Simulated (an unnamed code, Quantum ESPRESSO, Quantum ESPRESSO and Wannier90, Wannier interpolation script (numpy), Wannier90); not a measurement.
**Sb: spin Hall conductivity from Wannier functions**

Aim: the intrinsic spin Hall conductivity of Sb and its change with filling.

Program: Quantum ESPRESSO and Wannier90. Level of theory: PBE, plane waves, spinors with spin–orbit coupling; Wannier interpolation. Results are calculated unless marked as measured.

### 1. The structure

Symmetry: R-3m, No. 166, trigonal system. Conventional cell: a = 4.308 Å, b = 4.308 Å, c = 11.274 Å, α = 90.00°, β = 90.00°, γ = 120.00°. Nearest to Sb lie 3 Sb at 2.91 Å.

The cell is taken from the Crystallography Open Database. 

### 2. Self-consistent run

A spin Hall current needs spin–orbit coupling here, so the states are spinors from the start. The run fixes the density and the energy scale for the windows of the Wannier step.

File scf.in:

```
&control
  calculation = 'scf', prefix = 'w', outdir = './tmp', pseudo_dir = './pseudo'
/
&system
  ibrav = 0, nat = 2, ntyp = 1
  ecutwfc = 68
  occupations = 'smearing', smearing = 'fd', degauss = 0.003675
  nbnd = 39
  noncolin = .true., lspinorb = .true.
/
&electrons
  conv_thr = 1e-09, mixing_beta = 0.4, mixing_mode = 'plain', electron_maxstep = 100
/
CELL_PARAMETERS angstrom
 2.15420000 1.24372795 3.75800000
 -2.15420000 1.24372795 3.75800000
 0.00000000 -2.48745590 3.75800000
ATOMIC_SPECIES
 Sb 1.0 Sb.upf
ATOMIC_POSITIONS crystal
 Sb 0.23349000 0.23349000 0.23349000
 Sb 0.76651000 0.76651000 0.76651000
K_POINTS automatic
 6 6 6 0 0 0
```

Launch:

```console
> OMP_NUM_THREADS=1 mpirun -n 2 pw.x -nk 2 -in scf.in > scf.out
```

The program printed:

```text
[excerpt: banner, timings and solver notes left out]
Program PWSCF v.7.5 starts
     bravais-lattice index     =            0
     lattice parameter (alat)  =       8.5164  a.u.
     unit-cell volume          =     407.6768 (a.u.)^3
     number of atoms/cell      =            2
     number of atomic types    =            1
     number of electrons       =        30.00
     number of Kohn-Sham states=           39
     kinetic-energy cutoff     =      68.0000  Ry
     charge density cutoff     =     272.0000  Ry
     scf convergence threshold =      1.0E-09
     mixing beta               =       0.4000
     number of iterations used =            8  plain     mixing
     Exchange-correlation= PBE
                           (   1   4   3   4   0   0   0)
     Non magnetic calculation with spin-orbit
     celldm(1)=   8.516357  celldm(2)=   0.000000  celldm(3)=   0.000000
     celldm(4)=   0.000000  celldm(5)=   0.000000  celldm(6)=   0.000000
     crystal axes: (cart. coord. in units of alat)
               a(1) = (   0.478003   0.275975   0.833877 )
               a(2) = (  -0.478003   0.275975   0.833877 )
               a(3) = (   0.000000  -0.551951   0.833877 )
     reciprocal axes: (cart. coord. in units 2 pi/alat)
               b(1) = (  1.046018  0.603918  0.399739 )
               b(2) = ( -1.046018  0.603918  0.399739 )
               b(3) = (  0.000000 -1.207837  0.399739 )
     PseudoPot. # 1 for Sb read from file:
     ./pseudo/Sb.upf
     Pseudo is Norm-conserving + core correction, Zval = 15.0
     Generated using ONCVPSP code by D. R. Hamann
     atomic species   valence    mass     pseudopotential
     Sb               15.00     1.00000     Sb( 1.00)
     12 Sym. Ops., with inversion, found
   Cartesian axes
     site n.     atom                  positions (alat units)
         1        Sb     tau(   1) = (  -0.0000000   0.0000000   0.5841056  )
         2        Sb     tau(   2) = (  -0.0000000  -0.0000000   1.9175243  )
     number of k points=    32  Fermi-Dirac smearing, width (Ry)=  0.0037
                       cart. coord. in units 2pi/alat
        k(    1) = (   0.0000000   0.0000000   0.0000000), wk =   0.0046296
        k(    2) = (   0.0000000  -0.2013062   0.0666232), wk =   0.0277778
        k(    3) = (   0.0000000  -0.4026123   0.1332465), wk =   0.0277778
        k(    4) = (   0.0000000   0.6039185  -0.1998697), wk =   0.0138889
        k(    5) = (  -0.1743363  -0.1006531   0.1332465), wk =   0.0277778
        k(    6) = (  -0.1743363  -0.3019592   0.1998697), wk =   0.0555556
        k(    7) = (  -0.1743363   0.7045716  -0.1332465), wk =   0.0555556
[... cut ...]
   -18.3270 -18.3270 -18.3116 -18.3116 -18.2839 -18.2839 -18.2501 -18.2501
   -18.2315 -18.2315 -18.2139 -18.2139   0.1653   0.1653   1.7197   1.7197
     5.4183   5.4183   7.6663   7.6663   8.4642   8.4642  12.6428  12.6428
    13.1422  13.1422  15.6038  15.6038  16.0115  16.0115  17.5334
          k = 0.8717 0.5033-0.2665 (  3878 PWs)   bands (ev):
   -19.5424 -19.5424 -19.5235 -19.5235 -19.5013 -19.5013 -19.4943 -19.4943
   -18.3280 -18.3280 -18.3093 -18.3093 -18.2945 -18.2945 -18.2401 -18.2401
   -18.2309 -18.2309 -18.2164 -18.2164  -0.4984  -0.4984   1.8443   1.8443
     7.0738   7.0738   8.1362   8.1362   9.1009   9.1009  12.0346  12.0346
    12.4392  12.4392  13.7141  13.7141  15.8175  15.8175  18.7240
          k = 0.8717 0.3020-0.1999 (  3870 PWs)   bands (ev):
   -19.5418 -19.5418 -19.5278 -19.5278 -19.4974 -19.4974 -19.4917 -19.4917
   -18.3282 -18.3282 -18.3112 -18.3112 -18.2870 -18.2870 -18.2476 -18.2476
   -18.2299 -18.2299 -18.2138 -18.2138   0.0367   0.0367   1.8335   1.8335
     5.8309   5.8309   6.5530   6.5530  10.1320  10.1320  10.9592  10.9592
    14.7092  14.7092  14.9658  14.9658  16.2840  16.2841  16.6175
          k = 0.0000 0.0000-0.5996 (  3864 PWs)   bands (ev):
   -19.5409 -19.5409 -19.5171 -19.5171 -19.5062 -19.5062 -19.4965 -19.4965
   -18.3246 -18.3246 -18.3064 -18.3064 -18.2984 -18.2984 -18.2345 -18.2345
   -18.2290 -18.2290 -18.2264 -18.2264  -0.6412  -0.6412   1.5487   1.5487
     8.9335   8.9335   9.4602   9.4602   9.9691   9.9691  10.5459  10.5459
    10.8626  10.8626  11.6711  11.6711  17.6125  17.6125  19.4595
     the Fermi energy is    10.5648 ev
!    total energy              =    -363.68938492 Ry
     estimated scf accuracy    <          7.9E-11 Ry
     smearing contrib. (-TS)   =      -0.00017757 Ry
     internal energy E=F+TS    =    -363.68920735 Ry
     The total energy is F=E-TS. E is the sum of the following terms:
     one-electron contribution =    -145.77831226 Ry
     hartree contribution      =      88.70957541 Ry
     xc contribution           =     -90.91150032 Ry
     ewald contribution        =    -215.70897018 Ry
     convergence has been achieved in   9 iterations
     XML data file, charge density, pseudopotentials, collected wavefunctions
     Called by init_run:
     Called by electrons:
     Called by c_bands:
     Called by *egterg:
     Called by h_psi:
                                        0.00s GPU  (     738 calls)
     General routines
     Parallel routines
=------------------------------------------------------------------------------=
   JOB DONE.
=------------------------------------------------------------------------------=
=------------------------------------------------------------------------------=
   JOB DONE.
=------------------------------------------------------------------------------=
```

It took 83 s on 2 MPI ranks of Arm Neoverse V2, shared host; 2.8 min of CPU time.

Read from the output:

- Fermi energy: 10.56 eV

The run, held to time reversal, converged; its Fermi energy lies at 10.56 eV on this program's zero.

### 3. States along a path

A path that lies mostly off the mesh serves as the test of the interpolation.

File bands.in:

```
&control
  calculation = 'bands', prefix = 'w', outdir = './tmp', pseudo_dir = './pseudo', verbosity = 'low'
/
&system
  ibrav = 0, nat = 2, ntyp = 1
  ecutwfc = 68
  occupations = 'smearing', smearing = 'fd', degauss = 0.003675
  nbnd = 39
  noncolin = .true., lspinorb = .true.
/
&electrons
  conv_thr = 1e-09, mixing_beta = 0.4, mixing_mode = 'plain', electron_maxstep = 100, diago_full_acc = .true.
/
CELL_PARAMETERS angstrom
 2.15420000 1.24372795 3.75800000
 -2.15420000 1.24372795 3.75800000
 0.00000000 -2.48745590 3.75800000
ATOMIC_SPECIES
 Sb 1.0 Sb.upf
ATOMIC_POSITIONS crystal
 Sb 0.23349000 0.23349000 0.23349000
 Sb 0.76651000 0.76651000 0.76651000
K_POINTS crystal_b
6
 0.00000000 0.00000000 0.00000000 10
 0.50000000 0.50000000 0.50000000 10
 0.76031264 0.23968736 0.50000000 10
 0.50000000 -0.23968736 0.23968736 10
 0.50000000 0.00000000 -0.00000000 10
 0.00000000 0.00000000 0.00000000 10
```

Launch:

```console
> OMP_NUM_THREADS=1 mpirun -n 2 pw.x -nk 2 -in bands.in > bands.out
```

The program printed:

```text
[excerpt: banner, timings and solver notes left out]
[banner, memory and clock lines left out]
     bravais-lattice index     =            0
     lattice parameter (alat)  =       8.5164  a.u.
     unit-cell volume          =     407.6768 (a.u.)^3
     number of atoms/cell      =            2
     number of atomic types    =            1
     number of electrons       =        30.00
     number of Kohn-Sham states=           39
     kinetic-energy cutoff     =      68.0000  Ry
     charge density cutoff     =     272.0000  Ry
     Exchange-correlation= PBE
[...]
13.1239  13.1239  13.4260  13.4260  15.5174  15.5174  15.6631
          k = 0.0000 0.0000 0.0000 (  3877 PWs)   bands (ev):
   -19.5526 -19.5526 -19.5336 -19.5336 -19.5035 -19.5035 -19.4893 -19.4893
   -18.3399 -18.3399 -18.3269 -18.3269 -18.3238 -18.3238 -18.2125 -18.2125
   -18.2025 -18.2025 -18.2003 -18.2003  -2.1798  -2.1798   5.7329   5.7329
     8.1109   8.1109   8.8212   8.8212   8.9987   8.9987  12.3977  12.3977
    13.1730  13.1730  13.5061  13.5061  15.6491  15.6491  15.6988
     XML data file, pseudopotentials, collected wavefunctions
                                        0.00s GPU  (    1424 calls)
                                        0.00s GPU  (    1424 calls)
```

Wall time 1.7 min (2 MPI ranks); 3.4 min of CPU time.

### 4. States on the Wannier mesh

This interface needs every point of a uniform mesh, without symmetry, and many empty states for the outer window.

File nscf.in:

```
&control
  calculation = 'nscf', prefix = 'w', outdir = './tmp', pseudo_dir = './pseudo', verbosity = 'low'
/
&system
  ibrav = 0, nat = 2, ntyp = 1
  ecutwfc = 68
  occupations = 'smearing', smearing = 'fd', degauss = 0.003675
  nbnd = 46
  noncolin = .true., lspinorb = .true.
  nosym = .true., noinv = .true.
/
&electrons
  conv_thr = 1e-09, mixing_beta = 0.4, mixing_mode = 'plain', electron_maxstep = 100, diago_full_acc = .true.
/
CELL_PARAMETERS angstrom
 2.15420000 1.24372795 3.75800000
 -2.15420000 1.24372795 3.75800000
 0.00000000 -2.48745590 3.75800000
ATOMIC_SPECIES
 Sb 1.0 Sb.upf
ATOMIC_POSITIONS crystal
 Sb 0.23349000 0.23349000 0.23349000
 Sb 0.76651000 0.76651000 0.76651000
K_POINTS crystal
64
 0.0000000000 0.0000000000 0.0000000000 0.01562500
 0.0000000000 0.0000000000 0.2500000000 0.01562500
 0.0000000000 0.0000000000 0.5000000000 0.01562500
 ... (the rest of the uniform mesh)
```

Launch:

```console
> OMP_NUM_THREADS=1 mpirun -n 2 pw.x -nk 2 -in nscf.in > nscf.out
```

The program printed:

```text
[excerpt: banner, timings and solver notes left out]
[banner, memory and clock lines left out]
     bravais-lattice index     =            0
     lattice parameter (alat)  =       8.5164  a.u.
     unit-cell volume          =     407.6768 (a.u.)^3
     number of atoms/cell      =            2
     number of atomic types    =            1
     number of electrons       =        30.00
     number of Kohn-Sham states=           46
     kinetic-energy cutoff     =      68.0000  Ry
     charge density cutoff     =     272.0000  Ry
[...]
-18.3336 -18.3336 -18.3177 -18.3177 -18.3138 -18.3138 -18.2208 -18.2208
   -18.2167 -18.2167 -18.2125 -18.2125  -1.6306  -1.6306   3.5011   3.5011
     8.5620   8.5620   9.1330   9.1330   9.7218   9.7218  11.4927  11.4927
    12.0542  12.0542  12.3324  12.3324  15.5767  15.5767  16.6687  16.6687
    16.6694  16.6694  19.9174  19.9174  20.1949  20.1949
     the Fermi energy is    10.2714 ev
     (compare with:    10.5648 eV, computed in scf)
     XML data file, pseudopotentials, collected wavefunctions
                                        0.00s GPU  (    1819 calls)
                                        0.00s GPU  (    1819 calls)
```

Elapsed: 3.1 min, on 2 MPI ranks.

### 5. Overlaps, projections and spin matrices

Overlaps between neighbouring points give spreads and the position operator; the spin matrices serve the spin current.

File pw2wan.in:

```
&inputpp
  outdir = './tmp', prefix = 'w', seedname = 'w'
  write_mmn = .true., write_amn = .true., write_spn = .true., spn_formatted = .true.
/
```

Launch:

```console
> OMP_NUM_THREADS=1 mpirun -n 2 pw2wannier90.x -in pw2wan.in > pw2wannier90.out
```

The program printed:

```text
[excerpt: banner, timings and solver notes left out]
[banner, memory and clock lines left out]
     Reading nscf_save data
     ./tmp/w.save/
     IMPORTANT: XC functional enforced from input :
     Exchange-correlation= PBE
                           (   1   4   3   4   0   0   0)
     Any further DFT definition will be discarded
     Please, verify this is what you really want
     Reading collected, re-writing distributed wavefunctions
      Spin CASE ( non-collinear )
  Wannier mode is: standalone
  -----------------
  *** Reading nnkp
  -----------------
[...]
-0.000000    0.000000    0.584106  1  1  1    1.000000
[... cut ...]
  *** Compute  A projections
  Number of local k points =       64
  AMN calculated
  ---------------
  *** Compute  M
  ---------------
  Number of local k points =       64
  MMN calculated
  ------------------
  *** Compute  Spin
  ------------------
  Number of local k points =       64
  SPIN calculated
  *** Orbital terms are not computed
  *** SHC terms are not computed
  ----------------
  *** Write bands
  ----------------
  *** Plot info is not printed
  *** Parity info is not printed
  ------------
  *** Stop pp
  ------------
     Internal routines:
     Internal routines:
```

Elapsed: 27 s, on 2 MPI ranks.

### 6. Wannier90

The subspace is chosen for smoothness across the zone with the frozen states kept; with no localisation steps the functions are the projections of the trial orbitals on that subspace.

File w.win:

```
num_wann = 16
num_bands = 26
exclude_bands = 1-20
dis_win_max = 17.54
dis_froz_max = 10.96
dis_num_iter = 100
dis_conv_tol = 1e-7
dis_mix_ratio = 0.8
num_iter = 0
conv_tol = 1e-6
conv_window = 4
num_print_cycles = 50
guiding_centres = true
spinors = true
spn_formatted = true
write_u_matrices = true
begin projections
f=0.233490,0.233490,0.233490:s;p
f=0.766510,0.766510,0.766510:s;p
end projections
begin unit_cell_cart
ang
 2.15420000 1.24372795 3.75800000
 -2.15420000 1.24372795 3.75800000
 0.00000000 -2.48745590 3.75800000
end unit_cell_cart
begin atoms_frac
Sb 0.23349000 0.23349000 0.23349000
Sb 0.76651000 0.76651000 0.76651000
end atoms_frac
mp_grid = 4 4 4
begin kpoints
 0.0000000000 0.0000000000 0.0000000000
 0.0000000000 0.0000000000 0.2500000000
 0.0000000000 0.0000000000 0.5000000000
 ... (the rest of the uniform mesh)
end kpoints
```

Launch:

```console
> OMP_NUM_THREADS=1 mpirun -n 2 wannier90.x w > wannier90.out
```

The program printed:

```text
[excerpt: banners, tables of k-points and intermediate centres left out]
                                    SYSTEM
                                    ------
                              Lattice Vectors (Ang)
                    a_1     2.154200   1.243728   3.758000
                    a_2    -2.154200   1.243728   3.758000
                    a_3     0.000000  -2.487456   3.758000
                   Unit Cell Volume:      60.41148  (Ang^3)
                        Reciprocal-Space Vectors (Ang^-1)
                    b_1     1.458357   0.841983   0.557316
                    b_2    -1.458357   0.841983   0.557316
                    b_3    -0.000000  -1.683966   0.557316
 *----------------------------------------------------------------------------*
 |   Site       Fractional Coordinate          Cartesian Coordinate (Ang)     |
 +----------------------------------------------------------------------------+
 | sb   1   0.23349   0.23349   0.23349   |    0.00000  -0.00000   2.63237    |
 | sb   2   0.76651   0.76651   0.76651   |   -0.00000  -0.00000   8.64163    |
 *----------------------------------------------------------------------------*
                                ------------
                                K-POINT GRID
                                ------------
             Grid size =  4 x  4 x  4      Total points =   64
 *---------------------------------- MAIN ------------------------------------*
 |  Number of Wannier Functions               :                16             |
 |  Number of Objective Wannier Functions     :                16             |
 |  Number of input Bloch states              :                26             |
[... cut ...]
                   ------------------------------------------
 +---------------------------------------------------------------------+<-- DIS
 |  Iter     Omega_I(i-1)      Omega_I(i)      Delta (frac.)    Time   |<-- DIS
 +---------------------------------------------------------------------+<-- DIS
[... further iterations ...]
             <<<      Delta < 1.000E-07  over  3 iterations     >>>
             <<< Disentanglement convergence criteria satisfied >>>
        Final Omega_I    25.69290973 (Ang^2)
 +----------------------------------------------------------------------------+
 Writing checkpoint file w.chk... done
 *------------------------------- WANNIERISE ---------------------------------*
[... further iterations ...]
 | Iter  Delta Spread     RMS Gradient      Spread (Ang^2)  |<-- CONV
 +--------------------------------------------------------------------+<-- CONV
 Initial State
      0     0.375E+02     0.0000000000       37.5161973513  <-- CONV
 Final State
  WF centre and spread    1  (  0.000000, -0.000000,  2.625292 )     1.54767276
  WF centre and spread    2  ( -0.000000, -0.000000,  2.625292 )     1.54767276
  WF centre and spread    3  (  0.000000,  0.000000,  2.601235 )     2.60171521
  WF centre and spread    4  ( -0.000000, -0.000000,  2.601235 )     2.60171521
  WF centre and spread    5  (  0.000000, -0.066909,  2.671511 )     2.61479839
  WF centre and spread    6  (  0.000000, -0.066909,  2.671511 )     2.61479839
  WF centre and spread    7  ( -0.000000,  0.069825,  2.671479 )     2.61486297
  WF centre and spread    8  ( -0.000000,  0.069825,  2.671479 )     2.61486297
  WF centre and spread    9  (  0.000000,  0.000000,  8.648708 )     1.54767276
  WF centre and spread   10  (  0.000000,  0.000000,  8.648708 )     1.54767276
  WF centre and spread   11  (  0.000000,  0.000000,  8.672765 )     2.60171521
  WF centre and spread   12  (  0.000000,  0.000000,  8.672765 )     2.60171521
  WF centre and spread   13  ( -0.000000,  0.066909,  8.602489 )     2.61479839
  WF centre and spread   14  ( -0.000000,  0.066909,  8.602489 )     2.61479839
  WF centre and spread   15  (  0.000000, -0.069825,  8.602521 )     2.61486297
  WF centre and spread   16  ( -0.000000, -0.069825,  8.602521 )     2.61486297
  Sum of centres and spreads (  0.000000,  0.000000, 90.192000 )    37.51619735
         Spreads (Ang^2)       Omega I      =    25.692909728
        ================       Omega D      =     0.045721438
                               Omega OD     =    11.777566185
    Final Spread (Ang^2)       Omega Total  =    37.516197351
 Writing checkpoint file w.chk... done
 *---------------------------------------------------------------------------*
 |                               PLOTTING                                    |
 *---------------------------------------------------------------------------*
 All done: wannier90 exiting
```

This step gave:

```
gauge-invariant spread : 25.69 Å²
diagonal spread        : 0.04572 Å²
off-diagonal spread    : 11.78 Å²
total spread           : 37.52 Å²
```

(Continued in part 2 of 3.)

[Logs and program files are shortened in this print: banners, set-up blocks, solver, clock and traceback lines can be left out without a mark of their own.]

[Logs are printed without paths, hosts, clocks, repeated set-up lines and the standing remarks that a program may print on its own settings, such as how far it seeks lower states.]

[Hosts, paths, dates, database ids (printed as entryN), source tags and the programs' standing remarks are cut or masked in the printed files.]

[Where a cell is said to come from a database of computed structures, the database is the Materials Project.]

[Lattice constants of own cells that a recipe calls measured were typed without a cited source.]
